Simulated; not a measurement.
# The hydrogen interstitial H_i (bond centre, by S) in MgS (F-43m) at charge −1, part 3 of 3

How does the lattice of MgS (F-43m) respond to H_i (bond centre, by S) at charge −1, and which states lie at the filling edge? The model is a cell of 72 host atoms with 1 H put in.

Plane-wave PAW DFT, PBEsol; relaxation and single points of a defect supercell at fixed charge in a uniform background.

So far. Step 3 (Levels and charges at this geometry): Under PBEsol at the zone centre alone, the highest filled state is spread over 5 of 73 atoms, and the lowest empty one, 2.75 eV above it, is spread over 70 of 73 atoms.

## (5) A variation

Level of this step: plane-wave PAW DFT, PBEsol; relaxation of a defect supercell at fixed charge, one choice changed.

The first relaxation is repeated from undisplaced atoms, with a change in its input.

Contents of qm1.try1/input.yaml:

```yaml
crystal:
  lattice:
    - [0.0, 8.4772986, 8.4772986]
    - [8.4772986, 0.0, 8.4772986]
    - [11.3030648, 11.3030648, 0.0]
  atoms:
    - { symbol: Mg, position: [0.0, 0.0, 0.0] }
    - { symbol: S, position: [0.08333333, 0.08333333, 0.0625] }
[... 19 atom lines left out ...]
    - { symbol: S, position: [0.08333333, 0.75, 0.5625] }
[... 14 atom lines left out ...]
    - { symbol: Mg, position: [0.33333333, 0.33333333, 0.5] }
    - { symbol: S, position: [0.41666667, 0.41666667, 0.5625] }
    - { symbol: Mg, position: [0.33333333, 0.33333333, 0.75] }
[... 4 atom lines left out ...]
    - { symbol: S, position: [0.41666667, 0.75, 0.3125] }
    - { symbol: Mg, position: [0.33333333, 0.66666667, 0.5] }
    - { symbol: S, position: [0.41666667, 0.75, 0.5625] }
    - { symbol: Mg, position: [0.33333333, 0.66666667, 0.75] }
[... 13 atom lines left out ...]
    - { symbol: Mg, position: [0.66666667, 0.33333333, 0.5] }
[... 5 atom lines left out ...]
    - { symbol: Mg, position: [0.66666667, 0.66666667, 0.25] }
[... 1 atom line left out ...]
    - { symbol: Mg, position: [0.66666667, 0.66666667, 0.5] }
[... 3 atom lines left out ...]
    - { symbol: H, position: [0.375, 0.541667, 0.53125] }
  host:
    repeats: [3, 3, 4]
    atoms:
      - { symbol: Mg, position: [0.0, 0.0, 0.0] }
      - { symbol: S, position: [0.25, 0.25, 0.25] }
total_charge: -1
basis:
  ecutwfc: 420
  xc_grid: 2
hamiltonian:
  xc: pbesol
kpoints:
  mp_grid: { grid: [1, 1, 1] }
scf:
  occupations: { method: fermi_dirac, width: 0.01 }
  max_iter: 60
output:
  forces: true
  charged_corrections:
    epsilon: 4.14
    static_epsilon: 6.69
    defect_position: [0.375, 0.541667, 0.53125]
relax:
  f_tol: 0.02
  max_steps: 40
  escape_saddle: false
```

Started as:

```console
dft run input.yaml --threads 4 --pin off --max-ram 6594MiB --backend cpu --events-out ev --progress --plain --runs-dir out
```

Numbers of over 12 decimals in the logs are rounded to 6 here.

The log of the run:

```text
[...]
Crystal: 73 atoms, lattice volume = 1624.580 Å³
Basis set: ecut = 420 eV, 31637 PW (Γ), exchange–correlation on 162×162×216 points (8 copies of the dense FFT grid, shifted against one another)
Bands: 362, of which v1, the nominal top of the filled ones, is band 289 counted from 1 (288 counted from 0)
Symmetry: 1 space group operations
[...]
k-points: 1
[...]
SCF iter   1: F=—  HF=-100792.874430 eV  |F-HF|=—  |Δ(HF+E_count)|=         —  Δρ=5.70e-3  dr2=5.07e-1  ethr=1.77e-3  ⟨swp⟩=6.0  Hψ=1426  notcnv=0  defer=29
[...]
SCF iter   7: F=-100792.696862 eV  HF=-100792.696862 eV  |F-HF|=2.35e-7  |Δ(HF+E_count)|=   1.26e-5  Δρ=5.50e-6  dr2=9.07e-7  ethr=1.73e-9  ⟨swp⟩=4.0  Hψ=1053  notcnv=0
SCF 1 converged in 7 iterations: F = -100792.696862 eV  dr2 = 9.07e-7
[...]
relax step   1: F+E_penalty+E_count = -100792.69686197 eV  Δ(F+E_penalty+E_count) = +0.000e0 eV  max|allowed force component| = 6.847e0 eV/Å  Δτ_max = 0.0000 Å  (7 SCF iters, dr2 threshold 1.00e-5 eV, accepted)
[... from here on, the SCF cycles and remarks between the steps are left out, and one step in 5 is shown ...]
relax step   2: F+E_penalty+E_count = -100794.52124000 eV  Δ(F+E_penalty+E_count) = -1.824e0 eV  max|allowed force component| = 3.889e0 eV/Å  Δτ_max = 0.1488 Å  (5 SCF iters, dr2 threshold 1.00e-4 eV, accepted)
relax step   5: F+E_penalty+E_count = -100796.36026271 eV  Δ(F+E_penalty+E_count) = -3.078e-2 eV  max|allowed force component| = 8.309e-2 eV/Å  Δτ_max = 0.0722 Å  (6 SCF iters, dr2 threshold 9.72e-7 eV, accepted)
relax step  10: F+E_penalty+E_count = -100796.44388292 eV  Δ(F+E_penalty+E_count) = -3.192e-2 eV  max|allowed force component| = 3.844e-1 eV/Å  Δτ_max = 0.0751 Å  (7 SCF iters, dr2 threshold 6.88e-5 eV, accepted)
relax step  15: F+E_penalty+E_count = -100797.35216133 eV  Δ(F+E_penalty+E_count) = -1.298e-1 eV  max|allowed force component| = 3.111e-1 eV/Å  Δτ_max = 0.2000 Å  (5 SCF iters, dr2 threshold 4.11e-5 eV, accepted)
relax step  20: F+E_penalty+E_count = -100798.03153654 eV  Δ(F+E_penalty+E_count) = -1.891e-1 eV  max|allowed force component| = 4.210e-1 eV/Å  Δτ_max = 0.1967 Å  (4 SCF iters, dr2 threshold 6.55e-5 eV, accepted)
relax step  25: F+E_penalty+E_count = -100799.09238917 eV  Δ(F+E_penalty+E_count) = -9.489e-2 eV  max|allowed force component| = 8.289e-2 eV/Å  Δτ_max = 0.2000 Å  (5 SCF iters, dr2 threshold 1.39e-5 eV, accepted)
relax step  28: F+E_penalty+E_count = -100799.10749568 eV  Δ(F+E_penalty+E_count) = -6.354e-4 eV  max|allowed force component| = 7.158e-3 eV/Å  Δτ_max = 0.0065 Å  (5 SCF iters, accepted)
[...]
SCF converged after 5 iterations
Free energy (F): -100799.107496 eV
[...]
Internal energy: -100799.107496 eV  (E = F + TS)
E sigma→0 (E₀):  -100799.107496 eV
Fermi energy:    5.126316 eV
[...]
--- Forces (eV/Å), atoms counted from 1 ---
  atom   1  Mg     0.00114991     0.00167800     0.00004582
  atom   2  S     -0.00367055    -0.00280288     0.00289994
  [... 19 atoms left out ...]
  atom  22  S      0.00212267     0.00020413     0.00026460
  [... 14 atoms left out ...]
  atom  37  Mg     0.00261193    -0.00261340     0.00349867
  atom  38  S      0.00133972     0.00119580    -0.00085747
  atom  39  Mg     0.00006422    -0.00678615     0.00266227
  [... 4 atoms left out ...]
  atom  44  S      0.00075017    -0.00256037     0.00252249
  atom  45  Mg    -0.00201855    -0.00206731    -0.00263801
  atom  46  S      0.00278208     0.00359565     0.00205189
  [... 14 atoms left out ...]
  atom  61  Mg     0.00247374     0.00013351    -0.00275895
  [... 7 atoms left out ...]
  atom  69  Mg    -0.00235793     0.00241447    -0.00008284
  [... 3 atoms left out ...]
  atom  73  H     -0.00095847    -0.00023745     0.00036485
  max |Σ_I F_I| component: 2.54e-5 eV/Å
--- Charged-cell corrections in eV (Makov–Payne, q = -1.000 e, ε = 6.690) ---
[...]
E_corr1          = +0.260208  (monopole, q²α_M/2εL)
[...]
--- Band table (eV) ---
[...]
--- Relaxed structure (28 steps of the walk, 27 accepted, 0 SCFs on fresh bases) ---
  F+E_penalty+E_count = -100799.10749568 eV   max|allowed force component| = 7.158e-3 eV/Å
  atoms:
    - { symbol: Mg, position: [0.002255, -0.001670, 0.001950] }
    - { symbol: S, position: [0.085102, 0.084231, 0.062792] }
    [... 19 atoms left out ...]
    - { symbol: S, position: [0.076952, 0.755783, 0.570704] }
    [... 14 atoms left out ...]
    - { symbol: Mg, position: [0.324825, 0.362696, 0.494226] }
    - { symbol: S, position: [0.424823, 0.407907, 0.570712] }
    - { symbol: Mg, position: [0.335875, 0.328120, 0.755501] }
    [... 4 atoms left out ...]
    - { symbol: S, position: [0.425930, 0.756851, 0.308486] }
    - { symbol: Mg, position: [0.324612, 0.655572, 0.494242] }
    - { symbol: S, position: [0.416377, 0.747426, 0.558268] }
    [... 14 atoms left out ...]
    - { symbol: Mg, position: [0.670456, 0.331130, 0.501870] }
    [... 7 atoms left out ...]
    - { symbol: Mg, position: [0.666834, 0.669017, 0.501934] }
    [... 3 atoms left out ...]
    - { symbol: H, position: [0.251565, 0.582557, 0.439511] }
```

Elapsed: 4 min, on 4 threads of Arm Neoverse V2, shared host; peak memory 1.9 GiB; 15 min of CPU time.

The change under test: symmetric start. Keys that steer the run, such as step limits, occupations and the start, can differ too, as the input shows.

Step by step (22 of 28):

| step | energy less that of the first step (eV) | largest force component (eV/Å) |
| --- | --- | --- |
| 1 | 0.0000 | 6.8475 |
| 2 | -1.8244 | 3.8891 |
| 4 | -3.6326 | 0.1247 |
| 5 | -3.6634 | 0.0831 |
| 6 | -3.6794 | 0.1370 |
| 7 | -3.6908 | 0.1614 |
| 9 | -3.7151 | 0.2624 |
| 10 | -3.7470 | 0.3844 |
| 11 | -3.8454 | 0.6361 |
| 13 | -4.3363 | 0.3486 |
| 14 | -4.5255 | 0.4094 |
| 15 | -4.6553 | 0.3111 |
| 16 | -4.7842 | 0.2188 |
| 18 | -5.0030 | 0.2280 |
| 19 | -5.1456 | 0.2730 |
| 20 | -5.3347 | 0.4210 |
| 22 | -5.8598 | 0.5836 |
| 23 | -6.1094 | 0.3535 |
| 24 | -6.3006 | 0.2042 |
| 25 | -6.3955 | 0.0829 |
| 27 | -6.4100 | 0.0220 |
| 28 | -6.4106 | 0.0072 |

Relaxation step 26 was tried and not accepted.

The atoms that moved most (Å):

| atom | dx | dy | dz | length |
| --- | --- | --- | --- | --- |
| H73 | -0.690 | -2.083 | -0.700 | 2.304 |
| Mg43 | 0.215 | 0.235 | -0.200 | 0.376 |
| Mg21 | -0.158 | 0.204 | 0.177 | 0.313 |
| Mg37 | 0.184 | -0.137 | 0.177 | 0.290 |
| Mg45 | -0.159 | -0.139 | -0.168 | 0.270 |
| S42 | 0.106 | 0.126 | -0.110 | 0.198 |
| S38 | 0.019 | 0.162 | -0.005 | 0.163 |
| S22 | 0.142 | 0.039 | -0.005 | 0.147 |

With the change (symmetric start) the relaxation ends 0.000 eV above the first, level with it.

From the caveats of place-levels on the PBEsol run of this state at the zone centre alone, each cut to its opening words:

- charge −1: how wide its charge is, is not read beside other atoms or cores, and a band state would take no correction
- charge −1: its only k-point is the zone centre, where a defect's energies can be off by tenths of an eV or more
- charge −1: the far atoms show a dipole or second moment of the defect's charge, for which the correction takes or leaves out 0.068 eV: further moments aren't read, and [...]
- charge −1: its displacements don't fall off away from the defect: farther atoms stand 0.044 Å off the host's places

The relaxation ends 88 meV an atom lower, with a largest force component of 0.0072 eV/Å.

## (6) What came out

```
charge                                                                 : −1
total moment                                                           : none, the run has no spin polarisation
energy gained in the first finished relaxation of this state as set up : 6.93 eV, from the start as set up
largest displacement from the places given at the start                : 2.30 Å
neighbours of H73                                                      : Mg 2.10, Mg 2.14, Mg 2.15, Mg 2.15, S 2.95, S 2.95, S 2.95, S 2.96, S 2.96, S 2.96 Å
correction by place-levels, image charge and alignment (PBEsol)        : 0.23 eV
highest filled state at the first k-point                              : spread over 5 of 73 atoms
lowest empty state at the first k-point                                : 2.75 eV above it, spread over 70 of 73 atoms
```

**Reading.** At charge −1 the cell relaxes by 6.93 eV from its start (a figure that depends in part on that start) in its first finished relaxation; after the last one (PBEsol) atoms stand up to 2.30 Å from the places given at the start; at the first k-point the highest filled state is spread over 5 of 73 atoms and the lowest empty one lies 2.75 eV above it. place-levels (PBEsol) holds charge −1 at 0 μB, and puts (0/−1) at 0.71 eV (no change of the lowest state) above the valence top, with a gap of 3.31 eV. The energy fell by 6.930 eV from the randomly displaced start; against the sites as typed, H73 ends farthest off, by 2.30 Å, once the mean shift is taken out. H73 ends 2.30 Å from where it was put, so the defect's name tells the start alone. With the change (symmetric start) the relaxation ends 0.000 eV above the first, level with it. Keep in mind: sampling at the zone centre alone can move energies of charged and open-shell states by tenths of an eV or more in cells of this size; PBEsol makes the gap too small and tends to spread out bound carriers.

[Logs are printed without paths, hosts, clocks, repeated set-up lines and the standing remarks that a program may print on its own settings, such as how far it seeks lower states.]

[Hosts, paths, dates, database ids (printed as entryN), source tags and the programs' standing remarks are cut or masked in the printed files.]

[A defect's name tells the site on which it was built; relaxed atoms can leave that site.]

[For some hosts the program warned that the k-mesh of the response run may be too coarse for force constants and the static dielectric constant; such warnings are not shown here.]
